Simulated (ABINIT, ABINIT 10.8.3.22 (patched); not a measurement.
# Ca2FeH6 (Fm-3m): G0W0 with ABINIT, start to end

Wanted: ground state, empty states, screening and self-energy for Ca2FeH6 (Fm-3m).

Method: LDA and many-body steps on it, plane waves, in ABINIT 10.8.3.22 (patched build).

**1. The structure**

It takes space group Fm-3m (No. 225, cubic). The conventional cell has a = 6.992 Å, b = 6.992 Å, c = 6.992 Å, α = 90.00°, β = 90.00°, γ = 90.00°. Nearest to Ca lie 12 H at 2.48 Å. Nearest to Fe lie 6 H at 1.59 Å. H has 1 Fe at 1.59 Å and 4 H at 2.25 Å and 4 Ca at 2.48 Å nearest. Farther neighbours are not listed.

The cell and positions are those that the Materials Project relaxed with its own functionals (PBE, PBE+U or r2SCAN), kept fixed.

**2. Ground state**

This step: ABINIT 10.8.3.22 (patched build); DFT, LDA, plane waves, norm-conserving pseudopotentials.

The ground-state density comes first.

Input file run.abi:

```
acell 3*1.0 Angstrom
rprim 
  0.000000000000 3.496077550000 3.496077550000
  3.496077550000 0.000000000000 3.496077550000
  3.496077550000 3.496077550000 0.000000000000
ntypat 3
znucl 20 26 1
natom 9
typat 1 1 2 3 3 3 3 3 3
xred 
  0.250000000000 0.250000000000 0.250000000000
  0.750000000000 0.750000000000 0.750000000000
  0.000000000000 0.000000000000 0.000000000000
  0.771967350000 0.228032650000 0.228032650000
  0.228032650000 0.771967350000 0.771967350000
  0.228032650000 0.771967350000 0.228032650000
  0.771967350000 0.228032650000 0.771967350000
  0.228032650000 0.228032650000 0.771967350000
  0.771967350000 0.771967350000 0.228032650000
pp_dirpath "pseudos"
pseudos "Ca.upf, Fe.upf, H.upf"
ecut 39
ngkpt 6 6 6
nshiftk 1
shiftk 0 0 0
kptopt 1
chksymbreak 0
nband 29
occopt 1
tolvrs 1e-10
nstep 60
prtwf 0
optforces 0
optstress 0
indata_prefix "in"
outdata_prefix "out"
tmpdata_prefix "tmp"
```

On the command line:

```console
abinit run.abi > log
```

Numbers of over 12 decimals in the logs are rounded to 6 here.

Log:

```text
.Version 10.8.3.22 of ABINIT. v10.8.2 released Aug 2026.

 Symmetries : space group Fm -3 m (#225); Bravais cF (face-center cubic)
================================================================================
 Values of the parameters that define the memory need of the present run
     intxc =       0    ionmov =       0      iscf =       7    lmnmax =       6
     lnmax =       6     mgfft =      54  mpssoang =       3    mqgrid =    3001
     natom =       9  nloc_mem =       1    nspden =       1   nspinor =       1
    nsppol =       1      nsym =      48    n1xccc =    2501    ntypat =       3
    occopt =       1   xclevel =       1
-    mband =          29        mffmem =           1         mkmem =          16
       mpw =        6724          nfft =      157464          nkpt =          16
================================================================================
  Rough estimation (10% accuracy) of disk space for files :
================================================================================

--------------------------------------------------------------------------------
------------- Echo of variables that govern the present computation ------------
--------------------------------------------------------------------------------
 -outvars: echo values of preprocessed input variables --------
            acell      1.8897261259E+00  1.8897261259E+00  1.8897261259E+00 Bohr

      chksymbreak           0
             ecut      3.90000000E+01 Hartree
-          fftalg         112

              ixc       -1012
              kpt      0.00000000E+00  0.00000000E+00  0.00000000E+00
                       1.66666667E-01  0.00000000E+00  0.00000000E+00
                       3.33333333E-01  0.00000000E+00  0.00000000E+00
                       5.00000000E-01  0.00000000E+00  0.00000000E+00
                       1.66666667E-01  1.66666667E-01  0.00000000E+00
                       3.33333333E-01  1.66666667E-01  0.00000000E+00
                       5.00000000E-01  1.66666667E-01  0.00000000E+00
                      -3.33333333E-01  1.66666667E-01  0.00000000E+00
                      -1.66666667E-01  1.66666667E-01  0.00000000E+00
   [... 5 further rows ...]
                      -3.33333333E-01  3.33333333E-01  1.66666667E-01
                      -3.33333333E-01  5.00000000E-01  1.66666667E-01
         kptrlatt        6    0    0      0    6    0      0    0    6
          kptrlen      5.60591067E+01
P           mkmem          16
            natom           9
            nband          29
            ngfft          54      54      54
             nkpt          16
            nstep          60
             nsym          48
           ntypat           3
              occ      2.000000  2.000000  2.000000  2.000000  2.000000  2.000000
                       2.000000  2.000000  2.000000  2.000000  2.000000  2.000000
                       2.000000  2.000000  2.000000  2.000000  2.000000  2.000000
                       2.000000  2.000000  2.000000  0.000000  0.000000  0.000000
                       0.000000  0.000000  0.000000  0.000000  0.000000
        optforces           0
        optstress           0
            prtwf           0
            rprim      0.0000000000E+00  3.4960775500E+00  3.4960775500E+00
[...]
spgroup         225

           tolvrs      1.00000000E-10

             xred      2.5000000000E-01  2.5000000000E-01  2.5000000000E-01
[...]
znucl       20.00000   26.00000    1.00000

================================================================================

 chkinp: Checking input parameters for consistency.

================================================================================
== DATASET  1 ==================================================================
-   mpi_nproc: 1, omp_nthreads: -1 (-1 if OMP is not activated)

--- !DatasetInfo
iteration_state: {dtset: 1, }
dimensions: {natom: 9, nkpt: 16, mband: 29, nsppol: 1, nspinor: 1, nspden: 1, mpw: 6724, }
cutoff_energies: {ecut:  39.0, pawecutdg:  -1.0, }
electrons: {nelect:   4.20000000E+01, charge:   0.00000000E+00, occopt:   1.00000000E+00, tsmear:   1.00000000E-02, }

 Real(R)+Recip(G) space primitive vectors, cartesian coordinates (Bohr,Bohr^-1):
 R(1)=  0.0000000  6.6066291  6.6066291  G(1)= -0.0756816  0.0756816  0.0756816
 R(2)=  6.6066291  0.0000000  6.6066291  G(2)=  0.0756816 -0.0756816  0.0756816
 R(3)=  6.6066291  6.6066291  0.0000000  G(3)=  0.0756816  0.0756816 -0.0756816
 Unit cell volume ucvol=  5.7672632E+02 bohr^3
 Angles (23,13,12)=  6.00000000E+01  6.00000000E+01  6.00000000E+01 degrees

 getcut: wavevector=  0.0000  0.0000  0.0000  ngfft=  54  54  54
         ecut(hartree)=     39.000   => boxcut(ratio)=   2.05660

--- Pseudopotential description ------------------------------------------------
- Ca Generated using ONCVPSP code by D. R. Hamann
- 20.00000  10.00000  180309                  znucl, zion, pspdat
12 -1012 2 -1 1724                            pspcod,pspxc,lmax,lloc,mmax
     nproj     2     2     2
  pspatm : epsatm=   12.51424511
         --- l  ekb(1:nproj) -->
[...]
pspatm: atomic psp has been read  and splines computed

- Fe Generated using ONCVPSP code by D. R. Hamann
- 26.00000  16.00000  180309                  znucl, zion, pspdat
[...]
- H Generated using ONCVPSP code by D. R. Hamann
-  1.00000   1.00000  180309                  znucl, zion, pspdat
12 -1012 1 -1 1180                            pspcod,pspxc,lmax,lloc,mmax
     nproj     2     1     0
  pspatm : epsatm=    0.35439867
         --- l  ekb(1:nproj) -->
[...]
1   -0.275071
 pspatm: atomic psp has been read  and splines computed

   1.77660656E+03                                ecore*ucvol(ha*bohr**3)
--------------------------------------------------------------------------------

_setup2: Arith. and geom. avg. npw (full set) are    6707.625    6707.612

================================================================================

--- !BeginCycle
iteration_state: {dtset: 1, }
solver: {iscf: 7, nstep: 60, nline: 4, wfoptalg: 0, }
tolerances: {tolvrs: 1.00E-10, }

     iter   Etot(hartree)      deltaE(h)  residm     vres2
 ETOT  1  -205.80439538172    -2.058E+02 2.113E-01 3.717E+02
 ETOT  2  -204.91417344095     8.902E-01 2.425E-02 8.351E+03
 ETOT  3  -205.45902997819    -5.449E-01 1.275E-02 5.064E+03
 ETOT  4  -206.05951425544    -6.005E-01 1.498E-02 1.413E+03
 ETOT  5  -206.23753924548    -1.780E-01 2.377E-03 5.197E+01
 ETOT  6  -206.24372444348    -6.185E-03 7.336E-03 1.817E+01
 ETOT  7  -206.24611212144    -2.388E-03 9.198E-04 2.019E-02
 ETOT  8  -206.24611443050    -2.309E-06 1.920E-03 4.349E-03
 ETOT  9  -206.24611480899    -3.785E-07 1.078E-03 1.479E-03
 ETOT 10  -206.24611506499    -2.560E-07 1.619E-03 1.070E-05
 ETOT 11  -206.24611506733    -2.335E-09 7.629E-04 2.868E-07
 ETOT 12  -206.24611506737    -4.326E-11 9.240E-04 1.081E-08
 ETOT 13  -206.24611506739    -2.319E-11 3.728E-04 9.471E-10
 ETOT 14  -206.24611506739    -1.478E-12 4.192E-04 2.894E-10
 ETOT 15  -206.24611506739     2.842E-13 1.803E-04 2.518E-12

 At SCF step   15       vres2   =  2.52E-12 < tolvrs=  1.00E-10 =>converged.

--- !ResultsGS
iteration_state: {dtset: 1, }
comment   : Summary of ground state results
lattice_vectors:
- [  0.0000000,   6.6066291,   6.6066291, ]
- [  6.6066291,   0.0000000,   6.6066291, ]
- [  6.6066291,   6.6066291,   0.0000000, ]
lattice_lengths: [   9.34318,    9.34318,    9.34318, ]
lattice_angles: [ 60.000,  60.000,  60.000, ] # degrees, (23, 13, 12)
lattice_volume:   5.7672632E+02
convergence: {deltae:  2.842E-13, res2:  2.518E-12, residm:  1.803E-04, diffor:  0.000E+00, }
etotal    :  -2.06246115E+02
entropy   :   0.00000000E+00
fermie    :   1.75970476E-01
cartesian_stress_tensor: null
pressure_GPa: null
xred      :
- [  2.5000E-01,   2.5000E-01,   2.5000E-01, Ca]
- [  7.5000E-01,   7.5000E-01,   7.5000E-01, Ca]
- [  0.0000E+00,   0.0000E+00,   0.0000E+00, Fe]
- [  7.7197E-01,   2.2803E-01,   2.2803E-01,  H]
- [  2.2803E-01,   7.7197E-01,   7.7197E-01,  H]
- [  2.2803E-01,   7.7197E-01,   2.2803E-01,  H]
- [  7.7197E-01,   2.2803E-01,   7.7197E-01,  H]
- [  2.2803E-01,   2.2803E-01,   7.7197E-01,  H]
- [  7.7197E-01,   7.7197E-01,   2.2803E-01,  H]
cartesian_forces: null
force_length_stats: {min: null, max: null, mean: null, }

 Integrated electronic density in atomic spheres:
 ------------------------------------------------
 Atom  Sphere_radius  Integrated_density
[...]
================================================================================

 ----iterations are completed or convergence reached----

 Mean square residual over all n,k,spin=   13.666E-07; max=  18.027E-05
 reduced coordinates (array xred) for    9 atoms
[...]
0.228032650000      0.771967350000      0.771967350000
       0.228032650000      0.771967350000      0.228032650000
       0.771967350000      0.228032650000      0.771967350000
       0.228032650000      0.228032650000      0.771967350000
       0.771967350000      0.771967350000      0.228032650000
 rms dE/dt=  0.0000E+00; max dE/dt=  0.0000E+00; dE/dt below (all hartree)
    1       0.000000000000      0.000000000000      0.000000000000
    2       0.000000000000      0.000000000000      0.000000000000
    3       0.000000000000      0.000000000000      0.000000000000
    4       0.000000000000      0.000000000000      0.000000000000
    5       0.000000000000      0.000000000000      0.000000000000
    6       0.000000000000      0.000000000000      0.000000000000
    7       0.000000000000      0.000000000000      0.000000000000
    8       0.000000000000      0.000000000000      0.000000000000
    9       0.000000000000      0.000000000000      0.000000000000

 cartesian coordinates (angstrom) at end:
    1      1.748039     1.748039     1.748039
[...]
5      5.397715     3.496078     3.496078
    6      3.496078     1.594440     3.496078
    7      3.496078     5.397715     3.496078
    8      3.496078     3.496078     1.594440
    9      3.496078     3.496078     5.397715
 length scales=  1.889726125908  1.889726125908  1.889726125908 bohr
              =  1.000000000000  1.000000000000  1.000000000000 angstroms
 prteigrs : about to open file out_EIG
 Fermi (or HOMO) energy (hartree) =   0.17597   Average Vxc (hartree)=  -0.37879
 Eigenvalues (hartree) for nkpt=  16  k points:
 kpt#   1, nband= 29, wtk=  0.00463, kpt=  0.0000  0.0000  0.0000 (reduced coord)
  -2.94252   -1.71077   -1.71077   -1.71077   -1.27156   -1.26909   -0.58631   -0.58631
  -0.58631   -0.57921   -0.57921   -0.57921   -0.10154    0.05071    0.05071    0.06687
   0.06687    0.06687    0.17331    0.17331    0.17331    0.27470    0.27470    0.34363
   0.40119    0.40119    0.40120    0.42628    0.42633
 prteigrs : prtvol=0 or 1, do not print more k-points.

--- !EnergyTerms
iteration_state     : {dtset: 1, }
comment             : Components of total free energy in Hartree
kinetic             :  8.69634979695713E+01
hartree             :  7.03848897437272E+01
xc                  : -3.42666099174876E+01
Ewald energy        : -1.12340003271455E+02
psp_core            :  3.08050196684968E+00
local_psp           : -2.18795017165240E+02
non_local_psp       : -1.27337439335860E+00
total_energy        : -2.06246115067393E+02
total_energy_eV     : -5.61224269883186E+03
band_energy         : -2.67376373641574E+01

== END DATASET(S) ==============================================================
================================================================================

 -outvars: echo values of variables after computation  --------
           etotal     -2.0624611507E+02
            nband          29
             nkpt          16
          spgroup         225
 [... the other variables as echoed above ...]

 Calculation completed.
```

Run time: 2.8 min. Hardware: 1 MPI rank of Arm Neoverse V1, shared host; peak memory 0.13 GiB.

Numbers from this step:

| Property | Result |
| --- | --- |
| total energy | -5612.2427 eV |
| gap | 1.208 eV |
| k of the valence top | -0.3333, 0.5, 0.1667 |
| k of the conduction bottom | 0.5, 0.5, 0 |
| least direct gap | 1.215 eV |

The gap is indirect, with the least direct gap 0.007 eV higher.

(Continued in part 2 of 3.)

[Paths, hosts, dates, memory and timing lines, banners, echoed tables and standing remarks are left out of the program output.]

[Logs are printed without paths, hosts, clocks, repeated set-up lines and the standing remarks that a program may print on its own settings, such as how far it seeks lower states.]

[Runs of the session that timed out or met a known fault of the program may be left out.]

[Hosts, paths, dates, database ids (printed as entryN), source tags and the programs' standing remarks are cut or masked in the printed files.]

[G0W0 gaps are taken among the corrected bands and points alone; a level outside them can change the order at an edge.]

[Where the unnamed code stands beside ABINIT at settings called matched, ABINIT's density can come from a denser mesh and the files from another edition; pairs whose starting gaps differed by over 0.03 eV were left out, so agreement reads better than it is.]
